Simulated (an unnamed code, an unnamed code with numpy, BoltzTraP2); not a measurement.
## GaAs: |S| of holes against n = N_ionised, fitted and tested on a withheld row

System: GaAs, 1 Ga and 1 As in the cell, space group F-43m. Cell as run: a = 3.998, b = 3.998, c = 3.998 Å, angles 60.0, 60.0, 60.0°, 2 atoms. From the study “What limits the mobility in GaAs”.

Method: DFT LDA, scalar-relativistic, plane waves, PAW (unnamed code). Settings shared by all rows: cutoff 420 eV. The relaxation-time mobilities include in-scattering, computed again from the inputs after a first pass without it. The continuum model cannot tell whether a carrier traps itself on a few atoms, as holes do in many halides and oxides. Two models stand side by side: the polaron model dresses the carrier and counts polar modes alone, while the relaxation-time model keeps the bare mass and adds acoustic and impurity scattering, so their mobilities need not agree. Hellwarth's formula also reads low where kT is well under the phonon energy, by about 3kT/2ħω. These are closed-form models on parabolic, isotropic bands, good for trends.

Parabolic valleys; elastic rates added, polar scattering with in-scattering (Rode's ladder).

Computed values, one withheld:

| n = N_ionised (cm⁻³) | \|S\| of holes (μV/K) |
| --- | --- |
| 1.000e15 | 1068 |
| 1.000e16 | 872 |
| 1.000e17 | 683 |
| 1.000e18 | ? |
| 1.000e19 | 331 |
| 1.000e20 | 149 |

Q: What |S| of holes should the row at n = N_ionised = 1.000e18 cm⁻³ hold? Fit a suitable law to the other rows.

**Law.** For a non-degenerate semiconductor the Seebeck coefficient moves by (k/e) ln 10 = 198 μV/K for each decade of carriers, a straight line in log10 n. Only rows with |S| over 200 μV/K (a picked bound, near the onset of degeneracy) and past any maximum of |S| are used. In symbols, S = c0 + c1 log10 n, with |S| of holes in μV/K.

**Fit.** Least squares on 4 rows: the means are 16.75 for log10 n and 738.5 for the value; the sums about the means are Sxx = 8.75 and Sxy = -1607.5. So c1 = Sxy/Sxx = -183.71 and c0 = 738.5 − c1 × 16.75 = 3815.71.

| n = N_ionised (cm⁻³) | log10 n | computed | fit | computed − fit |
| --- | --- | --- | --- | --- |
| 1.000e15 | 15 | 1068 | 1060.1 | 7.9 |
| 1.000e16 | 16 | 872 | 876.3 | -4.3 |
| 1.000e17 | 17 | 683 | 692.6 | -9.6 |
| 1.000e19 | 19 | 331 | 325.2 | 5.8 |

The slope is -184 μV/K a decade, 93 % of the non-degenerate 198.

**Prediction.** At n = N_ionised = 1.000e18 cm⁻³, log10 n = 18, so the law predicts 508.9 μV/K. The computed value is 508 μV/K, 0.9 below the prediction (0.2 % of it). The row lies between fitted rows, so this is an interpolation. The miss is smaller than the rms residual of the fit, 7.2.

Wall times in the study that this comes from, which may hold more runs than are used here (LDA, GaAs, 2 atoms), all on 4 threads of Intel Xeon Platinum 8375C at 2.90GHz (Ice Lake), shared host:

| program | run | k-mesh | cutoff | dense mesh | runs | wall time |
| --- | --- | --- | --- | --- | --- | --- |
| unnamed code | SCF | 6×6×6 | 420 eV | – | 1 | 1.7 s |
| unnamed code | SCF | 12×12×12 | 420 eV | – | 1 | 1.3 s |
| unnamed code | SCF, dense-mesh levels and bands, from a saved state | 12×12×12 | 420 eV | 20×20×20 | 1 | 3.6 s |
| unnamed code | SCF and states at listed k-points, from a saved state | 12×12×12 | 420 eV | – | 1 | 2.7 s |
| BoltzTraP2 | BoltzTraP2 interpolation and integration | – | – | 20×20×20 | 1 | 6.4 s |
| unnamed code | SCF and states at listed k-points | 8×8×8 | 420 eV | – | 4 | 0.9 to 1.5 s each |
| unnamed code | relaxation of atoms and states at listed k-points | 8×8×8 | 420 eV | – | 2 | 4.2 to 4.3 s each |
| unnamed code | DFPT phonons | 12×12×12 | 420 eV | – | 1 | 36 s |

[Hosts, paths, dates, database ids (printed as entryN), source tags and the programs' standing remarks are cut or masked in the printed files.]
